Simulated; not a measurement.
# Electron–phonon scattering in TaC (Fm-3m)

How good a conductor is TaC (Fm-3m) when only phonons scatter, and how much computing does the answer need?

Main program and level: unnamed code; DFT PBE, scalar-relativistic, plane waves, PAW; PAW set soft_1.

### Step 1. Set-up

It takes space group Fm-3m (No. 225, cubic). The conventional cell has a = 4.446 Å, b = 4.446 Å, c = 4.446 Å, α = 90.00°, β = 90.00°, γ = 90.00°. Nearest to Ta lie 6 C at 2.22 Å. Nearest to C lie 6 Ta at 2.22 Å. Farther neighbours are not listed.

### Step 2. Relaxation

Lattice constant and positions set the bands and the force constants, so the cell is relaxed first.

input.yaml

```yaml
crystal:
  lattice:
    - [0.0, 2.223, 2.223]
    - [2.223, 0.0, 2.223]
    - [2.223, 2.223, 0.0]
  atoms:
    - { symbol: Ta, position: [0.0, 0.0, 0.0] }
    - { symbol: C, position: [0.5, 0.5, 0.5] }
kpoints:
  mp_grid: { grid: [12, 12, 12] }
hamiltonian:
  xc: pbe
  pseudopotentials: { kind: paw, paw: { folder: soft_1 } }
scf:
  occupations: { method: gaussian, width: 0.1 }
output:
  forces: true
  stress: true
  eigenvalues: true
  write_density: true
  write_potential: true
  elf: true
  volumetric_format: npy
relax:
  adjacent_minimum: "off"
  f_tol: 0.005
  max_steps: 80
  cell: { stress_tol: 0.05 }
```

Launch:

```
> dft run input.yaml --threads 4 --pin off --max-ram 12288MiB --backend cpu --events-out ev --progress --plain --runs-dir out
```

Numbers of over 12 decimals in the logs are rounded to 6 here.

Output:

```text
[the first part of the log is left out]
  E_hartree    = 197.726071
  E_xc         = -369.203151
  E_vxc        = -292.925208  (∫ρ·V_xc dr)
  E_paw        = -8404.609719  (= ΣΔE_a)
  E_vpaw       = -110.726682  (= ΣTr[D̂ρ^β])
  E_aug_tail   = 0.000121  (compensation charges beyond the density's cutoff)
  E_ewald      = -1546.745244
  E_smearing   = -0.005119  (= −TS)
  E_closure    = -0.000000  (closes the sum)
  Σ components = -10185.373122   (vs F -10185.373122, Δ=0.00e0)
--- Forces (eV/Å), atoms counted from 1 ---
  atom   1  Ta    -0.00000000    -0.00000000    -0.00000000
  atom   2  C      0.00000000    -0.00000000    -0.00000000
  max |Σ_I F_I| component: 2.79e-30 eV/Å
--- Stress (GPa, compression-positive) ---
        0.026504       0.000000      -0.000000
       -0.000000       0.026504      -0.000000
       -0.000000       0.000000       0.026504
  P = ⅓ Tr σ = 0.0265 GPa (0.265 kbar)
--- Band table (eV; the first three rows and the last of 72) ---
  k-point 0: bands = ["-49.1686", "-15.4199", "-15.4199", "-15.4199", "4.9119", "18.3216", "18.3216", "18.3216", "19.1230", "19.1230", "19.1230", "20.2768", "20.2768"]
  k-point 1: bands = ["-49.1657", "-15.4683", "-15.4248", "-15.4248", "5.1029", "17.3912", "17.7906", "17.7906", "18.8018", "18.8018", "19.6426", "21.5100", "21.5100"]
  k-point 2: bands = ["-49.1577", "-15.5982", "-15.4380", "-15.4380", "5.6503", "15.9400", "16.5974", "16.5974", "19.2563", "19.2563", "20.1311", "23.3582", "23.3582"]
  k-point 71: bands = ["-49.1106", "-15.8444", "-15.8444", "-15.6678", "7.8695", "14.3832", "14.6686", "14.6686", "21.2070", "21.2070", "23.6621", "24.4952", "25.8639"]
--- Relaxed structure (4 steps of the walk, 4 accepted, 1 SCFs on fresh bases) ---
  F+E_penalty+E_count = -10185.37312159 eV   max|allowed force component| = 1.233e-30 eV/Å   (the final SCF, on the basis selected at the relaxed cell)
  cell:  # Å, volume = 22.4151 Å³
    - [0, 2.237879, 2.237879]
    - [2.237879, 0, 2.237879]
    - [2.237879, 2.237879, 0]
  atoms:
    - { symbol: Ta, position: [0, 0, 0] }
    - { symbol: C, position: [0.5, 0.5, 0.5] }
```

The job ended after 1.6 s (4 threads of AMD EPYC 9R14 (Zen 4), shared host; peak memory 0.46 GiB).

Step by step:

```
step  energy less that of the first step (eV)  largest force component (eV/Å)  pressure (GPa)  volume (Å³)
   1                                   0.0000                          0.0000            6.80        21.97
   2                                  -0.0057                          0.0000           -3.53        22.66
   3                                  -0.0087                          0.0000           -0.11        22.42
   4                                  -0.0087                          0.0000            0.00        22.42
   5                                  -0.0093                          0.0000            0.03        22.42
```

The log counts 1 steps on a newly chosen plane-wave basis, not all of them marked here; energy and pressure can jump at such steps.

```
conventional cell, symmetrised  before  after  change
                         a (Å)   4.446  4.476  +0.7 %
                         b (Å)   4.446  4.476  +0.7 %
                         c (Å)   4.446  4.476  +0.7 %
              volume (Å³/atom)   10.99  11.21  +2.0 %
```

The relaxed structure:

```
Ta C
1.0
     0.00000    2.23788    2.23788
     2.23788    0.00000    2.23788
     2.23788    2.23788    0.00000
Ta C
1 1
Direct
  0.00000 0.00000 0.00000
  0.50000 0.50000 0.50000
```

This step gave:

```
pressure          : 0.02650 GPa
volume per atom   : 11.21 Å³/atom
metallic on mesh  : yes
gap on the k-mesh : 0 eV
```

ELF in the ac plane of the conventional cell at fractional y = 0.000, with atoms of Ta and C within 0.2 Å of it. It is the smooth field of the valence electrons, not physical close to the nuclei.

Values, 14 rows by 14 columns, each cell a mean:
```
0.38 0.69 0.59 0.26 0.59 0.72 0.38 0.26 0.61 0.73 0.38 0.37 0.70 0.50
0.72 0.68 0.37 0.22 0.55 0.75 0.72 0.70 0.76 0.69 0.36 0.25 0.56 0.70
0.41 0.30 0.18 0.24 0.43 0.55 0.59 0.60 0.58 0.49 0.31 0.19 0.25 0.37
0.38 0.37 0.35 0.30 0.24 0.22 0.26 0.28 0.25 0.22 0.25 0.31 0.36 0.38
0.73 0.72 0.62 0.35 0.18 0.37 0.59 0.62 0.50 0.26 0.22 0.49 0.69 0.73
0.51 0.68 0.72 0.37 0.30 0.68 0.69 0.61 0.71 0.50 0.25 0.58 0.76 0.61
0.10 0.51 0.73 0.38 0.41 0.72 0.38 0.17 0.61 0.62 0.28 0.60 0.70 0.26
0.26 0.61 0.73 0.38 0.37 0.70 0.50 0.38 0.69 0.59 0.26 0.59 0.72 0.38
0.70 0.76 0.69 0.36 0.25 0.56 0.70 0.72 0.68 0.37 0.22 0.55 0.75 0.72
0.60 0.58 0.49 0.31 0.19 0.25 0.37 0.41 0.30 0.18 0.24 0.43 0.55 0.59
0.28 0.25 0.22 0.25 0.31 0.36 0.38 0.38 0.37 0.35 0.30 0.24 0.22 0.26
0.62 0.50 0.26 0.22 0.49 0.69 0.73 0.73 0.72 0.62 0.35 0.18 0.37 0.59
0.61 0.71 0.50 0.25 0.58 0.76 0.61 0.51 0.68 0.72 0.37 0.30 0.68 0.69
0.17 0.61 0.62 0.28 0.60 0.70 0.26 0.10 0.51 0.73 0.38 0.41 0.72 0.38
```
Columns run along a (4.5 Å), rows up along c (4.5 Å), edges of the conventional cell, whose origin can differ from the input's. Atoms in or near the plane, at fractional coordinates: Ta at (0.00, 0.00), Ta at (0.50, 0.50), C at (0.50, 0.00), C at (0.00, 0.50).

Valence density in the ac plane of the conventional cell at fractional y = 0.000, with atoms of Ta and C within 0.2 Å of it. It is the smooth field of the valence electrons, not physical close to the nuclei.

Ten even steps from '_' (0.2 e/Å³) to '@' (4.6 e/Å³), each cell a mean:
```
@@@@--____::----::..__..##@@
##++..____..::::..______--##
::..______________________..
____________________________
....______..--==::________..
--::..__..++@@@@##::____..::
----..__::##@@##@@==____::--
--::..__..##@@@@@@--____::--
::..______--####++..____..::
____________..::..__________
____________________________
==::________......______..--
@@##::____..::--::..__..++@@
##@@==____::------..__::##@@
```
Columns run along a (4.5 Å), rows up along c (4.5 Å), edges of the conventional cell, whose origin can differ from the input's. Atoms in or near the plane, at fractional coordinates: Ta at (0.00, 0.00), Ta at (0.50, 0.50), C at (0.50, 0.00), C at (0.00, 0.50).

Electrostatic potential energy in the ac plane of the conventional cell at fractional y = 0.000, with atoms of Ta and C within 0.2 Å of it. With pseudopotentials it is smooth inside the atoms' cores, unlike the true potential.

Ten even steps from '_' (-48 eV) to '@' (18 eV), each cell a mean:
```
__..==%%@@**::..==%%@@**--__
::==**@@@@@@**++##@@@@%%++--
**##%%@@@@@@@@@@@@@@@@@@%%**
@@@@@@@@@@@@%%%%%%@@@@@@@@@@
%%@@@@@@%%**====++##@@@@@@%%
--++@@@@##==....::++%%@@##==
__--%%@@**::____..==%%@@++..
..==%%@@**--____..==%%@@**::
++##@@@@%%++--::==**@@@@@@**
@@@@@@@@@@%%****##%%@@@@@@@@
%%%%@@@@@@@@@@@@@@@@@@@@@@%%
==++##@@@@@@%%%%@@@@@@%%**==
..::++%%@@##==--++@@@@##==..
__..==%%@@++..__--%%@@**::__
```
Columns run along a (4.5 Å; values clipped at the 3rd and 97th percentile), rows up along c (4.5 Å), edges of the conventional cell, whose origin can differ from the input's. Atoms in or near the plane, at fractional coordinates: Ta at (0.00, 0.00), Ta at (0.50, 0.50), C at (0.50, 0.00), C at (0.00, 0.50).

The largest force is now zero by symmetry and the largest stress component 0.027 GPa, small enough for phonons.

### Step 3. Electron–phonon run: q 3×3×3, k 9×9×9, scattering 12×12×12

Phonons, couplings and the Boltzmann equation in one run.

input.yaml

```yaml
crystal:
  lattice:
    - [0.0, 2.2378791369, 2.2378791369]
    - [2.2378791369, 0.0, 2.2378791369]
    - [2.2378791369, 2.2378791369, 0.0]
  atoms:
    - { symbol: Ta, position: [0.0, 0.0, 0.0] }
    - { symbol: C, position: [0.5, 0.5, 0.5] }
kpoints:
  mp_grid: { grid: [9, 9, 9] }
hamiltonian:
  xc: pbe
  pseudopotentials: { kind: paw, paw: { folder: soft_1 } }
scf:
  occupations: { method: methfessel_paxton, width: 0.2 }
output:
  eigenvalues: true
phonons:
  method: dfpt
  qmesh: [3, 3, 3]
  temperatures: { t_max: 1000, t_step: 50 }
  qpath:
    path:
      - [[0.0, 0.0, 0.0], [0.5, 0.0, 0.5], [0.625, 0.25, 0.625]]
      - [[0.375, 0.375, 0.75], [0.0, 0.0, 0.0], [0.5, 0.5, 0.5], [0.5, 0.25, 0.75], [0.5, 0.0, 0.5]]
    npoints: 10
  electrical_resistivity:
    mesh: [12, 12, 12]
    temperatures: [20.0, 50.0, 77.0, 100.0, 150.0, 200.0, 300.0, 400.0, 600.0, 800.0]
```

Output:

```text
[the first part of the log is left out]
  E_nonlocal   = 12.560130
  E_hartree    = 197.676358
  E_xc         = -369.200984
  E_vxc        = -292.922048  (∫ρ·V_xc dr)
  E_paw        = -8404.614512  (= ΣΔE_a)
  E_vpaw       = -110.732899  (= ΣTr[D̂ρ^β])
  E_aug_tail   = 0.000121  (compensation charges beyond the density's cutoff)
  E_ewald      = -1546.745244
  E_smearing   = -0.006059  (= −TS)
  E_closure    = -0.000000  (closes the sum)
  Σ components = -10185.364682   (vs F -10185.364682, Δ=0.00e0)
--- Band table (eV; the first three rows and the last of 35) ---
  k-point 0: bands = ["-49.1815", "-15.4316", "-15.4316", "-15.4316", "4.9191", "18.3165", "18.3165", "18.3165", "19.1364", "19.1364", "19.1364", "20.2714", "20.2714", "26.0080", "29.4157", "43.2279", "43.2279"]
  k-point 1: bands = ["-49.1765", "-15.5156", "-15.4401", "-15.4401", "5.2557", "16.9296", "17.3961", "17.3961", "18.8967", "18.8967", "19.8275", "22.1053", "22.1053", "26.6526", "30.2471", "40.1455", "41.3762"]
  k-point 2: bands = ["-49.1636", "-15.7228", "-15.4614", "-15.4614", "6.1879", "14.9364", "15.8938", "15.8938", "19.7543", "19.7543", "20.4414", "24.6576", "24.6576", "27.8455", "31.9770", "37.1964", "37.9493"]
  k-point 34: bands = ["-49.1246", "-15.8992", "-15.8150", "-15.6575", "7.9066", "13.9368", "14.6754", "14.9963", "20.6644", "21.6297", "23.6505", "24.6253", "26.2139", "31.5344", "32.1579", "33.1467", "35.8983"]
--- Phonons (Γ-DFPT): 2 representative perturbations + reference (Σ response iterations 8) ---
  ASR residual: 1.451e-4 → 0.000e0 eV/Å²; symmetrization residual: 1.024e-7 eV/Å²
  ASR residual per site (eV/Å²): 1.45e-4 6.60e-5
  Γ frequencies (cm⁻¹): 0.00 0.00 0.00 546.99 546.99 546.99
--- Phonons (arbitrary-q DFPT): 4 irreducible q on the 3×3×3 mesh ---
  q = [0.0000, 0.0000, 0.0000] (star 1, of the zone-centre solve; hermiticity 1.65e-8, symmetrization 2.73e-13): 0.00 0.00 0.00 546.99 546.99 546.99
  q = [0.0000, 0.0000, 0.3333] (star 8, 2 solved perturbations on 405 of 729 k-point pairs; hermiticity 2.41e-8, symmetrization 4.89e-13): 106.46 106.46 175.91 598.26 598.26 654.32
  q = [0.0000, 0.3333, 0.3333] (star 6, 4 solved perturbations in 720 linear systems a pass and spin channel, the states on 225 of 729 k-point pairs; hermiticity 4.15e-9, symmetrization 1.32e-12): -40.94 130.47 130.47 556.95 556.95 562.51
  q = [0.0000, 0.3333, -0.3333] (star 12, 4 solved perturbations in 1260 linear systems a pass and spin channel, the states on 405 of 729 k-point pairs; hermiticity 1.16e-8, symmetrization 5.95e-14): 88.93 112.00 160.02 571.98 594.44 614.93
  sum rule: each row above includes the acoustic sum rule's correction from the zone centre's row sums; it moved no ω² by more than (1.22 cm⁻¹)²
  mesh force constants: q→R imaginary residual 1.72e-16; ASR residual 1.451e-4 → 0.000e0 eV/Å²; symmetrization residual 1.421e-14 eV/Å²
  interpolated dispersion: 62 rows × 6 modes
  density of states and harmonic sums: on the 24×24×24 q-mesh, interpolated from the force constants of a 3×3×3 supercell (no non-analytic term)
  largest difference from the sums on the solved wave vectors: F 7.29e-2 eV, S 1.01e-4 and C_V 2.78e-5 eV/K
  zero-point energy: 0.131537 eV/cell   skipped modes (ω ≤ 0): 12, of them read as no rigid motion or as one in doubt: 9 (1.042e-2 modes/cell left out, lowest -40.94 cm⁻¹)   left out of the sums: 1.77e-3 of the cell's modes: C_V's classical limit lies that fraction below 3 k_B per atom; for a crystal, a wire or a layer, F and S can be off by more, and a phonons.interpolated_qmesh denser along its periods is the remedy for the sampling
Error: electrical resistivity: the mode of lowest frequency at the wavevector [0.0000, 0.3333, 0.3333] is imaginary, -40.94 cm⁻¹ (written negative): the force constants describe an unstable lattice; relax the structure, enlarge phonons.supercell (under dfpt, kpoints.mp_grid), or, with a block electrical_resistivity or superconductivity, name a file of force constants under which the crystal is stable (phonons.electron_phonon_force_constants)
The harmonic force constants that this run solved are whole in <dir>
```

Elapsed: 16 s, on 4 threads; peak memory 0.78 GiB.

The run ended with an error.

The program's message: “electrical resistivity: the mode of lowest frequency at the wavevector [0.0000, 0.3333, 0.3333] is imaginary, -40.94 cm⁻¹ (written negative): the force constants describe an unstable lattice; relax th …”

The run stops because a mode is imaginary on the scattering mesh, where no scattering rate is defined; denser k meshes, other smearings and, between solved wavevectors, finer q meshes show whether the instability is real.

[end of part 1 of 3]

[Logs are printed without paths, hosts, clocks, repeated set-up lines and the standing remarks that a program may print on its own settings, such as how far it seeks lower states.]

[Hosts, paths, dates, database ids (printed as entryN), source tags and the programs' standing remarks are cut or masked in the printed files.]
